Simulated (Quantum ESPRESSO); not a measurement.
## CsBr (Pm-3m): a worked LO-TO splitting

How high does the longitudinal optical mode of CsBr (Pm-3m) lie, given the transverse one, the Born charge and ε∞?

Method: DFT PBE, scalar-relativistic, plane waves, PseudoDojo norm-conserving pseudopotentials, in Quantum ESPRESSO 7.5.

The database entry behind the starting cell differs from later determinations by our own check (0.1 to 0.3 % short, probably kX units), so it need not match the best structure at ambient conditions.

## 1. The relaxed structure

It takes space group Pm-3m (No. 221, cubic). The conventional cell has a = 4.387 Å, b = 4.387 Å, c = 4.387 Å, α = 90.00°, β = 90.00°, γ = 90.00°. Nearest to Cs lie 8 Br at 3.80 Å. Nearest to Br lie 8 Cs at 3.80 Å. Farther neighbours and most contacts between anions are not listed.

Structure file:

```cif
data_structure
_symmetry_space_group_name_H-M 'P 1'
_symmetry_Int_Tables_number 1
_cell_length_a 4.3870
_cell_length_b 4.3870
_cell_length_c 4.3870
_cell_angle_alpha 90.000
_cell_angle_beta 90.000
_cell_angle_gamma 90.000
_cell_volume 84.43
loop_
_atom_site_label
_atom_site_type_symbol
_atom_site_fract_x
_atom_site_fract_y
_atom_site_fract_z
_atom_site_occupancy
Cs1 Cs 0.00000 0.00000 0.00000 1
Br2 Br 0.50000 0.50000 0.50000 1
```

This is the cell after its relaxation at this level of theory, not the database cell from which that began.

## 2. What the response run gave

A linear-response run on the relaxed cell, with the response to an electric field; only its zone-centre results are used. Cutoff 55 Ry, k mesh 8×8×8.

The program printed:

```text
[banners, grids, parts of the stress and lines that vanish by symmetry left out]
Program PHONON v.7.5
     Reading xml data from directory:

[...]
Exchange-correlation= PBE
                           (   1   4   3   4   0   0   0)
[...]
(  10 q-points):
[...]
kinetic-energy cut-off    =      55.0000  Ry
     charge density cut-off    =     220.0000  Ry
     convergence threshold     =      1.0E-18
[...]
Exchange-correlation= PBE
                           (   1   4   3   4   0   0   0)
[...]
q = (   0.0000000   0.0000000   0.0000000 )
     49 Sym.Ops. (with q -> -q+G )
     G cutoff =  383.0053  (  31439 G-vectors)     FFT grid: ( 40, 40, 40)
     number of k points=    35
[...]
Mode symmetry, O_h (m-3m)  point group:
[...]
Dielectric constant
[...]
End of electric fields calculation
          Dielectric constant in cartesian axis
          (       2.936626151       0.000000000       0.000000000 )
          (      -0.000000000       2.936626151       0.000000000 )
          (       0.000000000       0.000000000       2.936626151 )
          Effective charges (d Force / dE) in cartesian axis without acoustic sum rule applied (asr)
           atom    1  Cs    Mean Z*:        1.31773
      Ex  (        1.31773        0.00000       -0.00000 )
      Ey  (        0.00000        1.31773        0.00000 )
      Ez  (        0.00000        0.00000        1.31773 )
           atom    2  Br    Mean Z*:       -1.31920
      Ex  (       -1.31920        0.00000        0.00000 )
      Ey  (        0.00000       -1.31920        0.00000 )
      Ez  (        0.00000        0.00000       -1.31920 )
          Effective charges Sum: Mean:       -0.00147
[...]
Effective charges (d Force / dE) in cartesian axis with asr applied:
           atom    1  Cs    Mean Z*:        1.31846
[...]
atom    2  Br    Mean Z*:       -1.31846
[...]
Representation #   1 modes #   1   2   3
[...]
End of self-consistent calculation
     Convergence has been achieved
     Representation #   2 modes #   4   5   6
[...]
End of self-consistent calculation
     Convergence has been achieved
[...]
Dielectric constant in cartesian axis
          (       2.936626151       0.000000000       0.000000000 )
          (      -0.000000000       2.936626151       0.000000000 )
          (       0.000000000       0.000000000       2.936626151 )
          Effective charges (d Force / dE) in cartesian axis without acoustic sum rule applied (asr)
           atom    1  Cs    Mean Z*:        1.31773
[...]
freq (   3-   4) =         49.9  [cm-1]   --> E_u  X_5' M_5'
     freq (   5-   6) =         69.4  [cm-1]   --> E_u  X_5' M_5'
[...]
Mode symmetry, C_3v (3m)   point group:
[...]
q = (    0.250000000   0.250000000   0.250000000 )
[...]
Mode symmetry, C_3v (3m)   point group:
     freq (   1-   2) =         39.3  [cm-1]   --> E    L_3
     freq (   3-   3) =         49.0  [cm-1]   --> A_1  L_1
     freq (   4-   5) =         60.7  [cm-1]   --> E    L_3
     freq (   6-   6) =         72.7  [cm-1]   --> A_1  L_1
[...]
Mode symmetry, C_2v (mm2)  point group:
[...]
Convergence has been achieved
[...]
Convergence has been achieved
[...]
q = (    0.250000000   0.250000000  -0.500000000 )
[...]
Mode symmetry, C_2v (mm2)  point group:
     freq (   1-   1) =         41.9  [cm-1]   --> B_1  D_3  S_3
     freq (   2-   2) =         42.5  [cm-1]   --> A_1  D_1  S_1
     freq (   3-   3) =         54.4  [cm-1]   --> B_2  D_4  S_4
     freq (   4-   4) =         58.4  [cm-1]   --> A_2  D_2  S_2
     freq (   5-   5) =         59.6  [cm-1]   --> B_2  D_4  S_4
     freq (   6-   6) =         72.3  [cm-1]   --> A_1  D_1  S_1
[...]
Mode symmetry, C_4v (4mm)  point group:
[...]
Representation #   1 mode #   1
[...]
Convergence has been achieved
     Representation #   2 mode #   2
[...]
Convergence has been achieved
     Representation #   3 modes #   3   4
[...]
Convergence has been achieved
     Representation #   4 modes #   5   6
[...]
Convergence has been achieved
[...]
q = (    0.250000000  -0.500000000  -0.500000000 )
[...]
freq (    5) =       2.060366 [THz] =      68.726398 [cm-1]
     freq (    6) =       2.060366 [THz] =      68.726398 [cm-1]
[...]
Mode symmetry, C_4v (4mm)  point group:
     freq (   1-   1) =         41.1  [cm-1]   --> A_1  G_1 D_1
     freq (   2-   3) =         50.6  [cm-1]   --> E    G_5 D_5
     freq (   4-   4) =         57.4  [cm-1]   --> B_2  G_4 D_2'
     freq (   5-   6) =         68.7  [cm-1]   --> E    G_5 D_5
[...]
Mode symmetry, O_h (m-3m)  point group:
[...]
Representation #   1 modes #   1   2   3
[...]
End of self-consistent calculation
     Convergence has been achieved
     Representation #   2 modes #   4   5   6
[...]
End of self-consistent calculation
     Convergence has been achieved
[...]
q = (   -0.500000000  -0.500000000  -0.500000000 )
[...]
freq (    1) =       1.531857 [THz] =      51.097259 [cm-1]
     freq (    2) =       1.531857 [THz] =      51.097259 [cm-1]
     freq (    3) =       1.531857 [THz] =      51.097259 [cm-1]
     freq (    4) =       2.041702 [THz] =      68.103837 [cm-1]
     freq (    5) =       2.041702 [THz] =      68.103837 [cm-1]
     freq (    6) =       2.041702 [THz] =      68.103837 [cm-1]
[...]
Mode symmetry, O_h (m-3m)  point group:
     freq (   1-   3) =         51.1  [cm-1]   --> T_1u G_15  G_4-
     freq (   4-   6) =         68.1  [cm-1]   --> T_2g G_25' G_5+

   JOB DONE.
```

| quantity | value |
| --- | --- |
| cell volume Ω (Å³) | 84.434 |
| mass of Cs (u) | 132.905 |
| mass of Br (u) | 79.904 |
| Born charge of Cs, raw (e) | 1.318 |
| Born charge of Br, raw (e) | -1.319 |
| ε∞ | 2.937 |
| ω(TO) after the sum rule (cm⁻¹) | 55.1 |

## 3. The calculation

The charges must sum to zero over the cell; taking off their mean, -0.001 e, leaves Z* = 1.318 e on Cs. In the polar mode Cs moves against Br, so the reduced mass is μ = 132.91 × 79.90 / 212.81 = 49.902 u.

A longitudinal wave builds up a field that adds to the restoring force: ω(LO)² = ω(TO)² + 4π Z*² / (μ Ω ε∞), in Hartree atomic units. With μ = 90966 electron masses and Ω = 569.79 bohr³ the second term is 1.4352e-07 Ha², or 6913 cm⁻² (1 Ha = 219474.6 cm⁻¹).

So ω(LO) = √(3040 + 6913) = 99.8 cm⁻¹, and by the Lyddane-Sachs-Teller relation ε₀ = ε∞ (ω(LO)/ω(TO))² = 9.61.

## 4. Check against the program

The analysis program adds the same non-analytic term to the full matrix, here for q along (1 0 0).

The program printed:

```text
[banner, memory and clock lines left out]
Program DYNMAT v.7.5

     Reading Dynamical Matrix from file x.dyn1
     ...Force constants read
     ...epsilon and Z* read

     Polarizability (A^3 units)
     multiply by 0.607702 for Clausius-Mossotti correction
        13.012242   -0.000000    0.000000
         0.000000   13.012242    0.000000
         0.000000    0.000000   13.012242

     IR activities are in (D/A)^2/amu units

# mode   [cm-1]    [THz]      IR
    1     -0.00   -0.0000    0.0000
    2     -0.00   -0.0000    0.0000
    3      0.00    0.0000    0.0000
    4     55.14    1.6530    0.8037
    5     55.14    1.6530    0.8037
    6     99.77    2.9909    0.8037
```

ε₀ comes from the program's run without a direction of q.

| quantity | by hand | program |
| --- | --- | --- |
| ω(LO) (cm⁻¹) | 99.8 | 99.8 |
| ε₀ | 9.61 | 9.61 |

## 5. What came out

| Item | Value |
| --- | --- |
| TO mode | 55.14 cm⁻¹ |
| LO mode | 99.77 cm⁻¹ |
| static dielectric constant | 9.614 |

The LO mode of CsBr (Pm-3m) lies at 100 cm⁻¹, 45 cm⁻¹ above the TO mode; the formula meets the program within 0.1 cm⁻¹, as it must for a cubic crystal with one polar mode. ω(LO)² − ω(TO)² goes with Z*²/ε∞: an error of 5 % in ε∞ would move the LO mode by 1.7 cm⁻¹, and semilocal functionals tend to overestimate ε∞. These are harmonic values at zero temperature, at the volume of this functional, for the structure held cubic; stability elsewhere in the zone is no part of this calculation.

Wall times in the study that this comes from, which may hold more runs than are used here (PBE, CsBr, 2 atoms, k-mesh 8×8×8, cutoff 55 Ry), on shared hosts:

| program | run | q-mesh | hardware | runs | wall time |
| --- | --- | --- | --- | --- | --- |
| Quantum ESPRESSO's pw.x | SCF | – | 4 MPI ranks of Arm Neoverse V2 | 1 | 7.3 s |
| Quantum ESPRESSO's ph.x | phonons by linear response | 4×4×4 | 4 MPI ranks of Arm Neoverse V2 | 1 | 34 min |
| Quantum ESPRESSO's dynmat.x | zone-centre modes, IR and Raman | – | 1 thread of Arm Neoverse V2 | 2 | 0.45 s each |

Each time is that of one step. Some steps read the files of earlier runs, which need not all be listed here.

[Host names and launcher messages were left out of these logs when they were recorded.]

[Logs are printed without paths, hosts, clocks, repeated set-up lines and the standing remarks that a program may print on its own settings, such as how far it seeks lower states.]

[Hosts, paths, dates, database ids (printed as entryN), source tags and the programs' standing remarks are cut or masked in the printed files.]
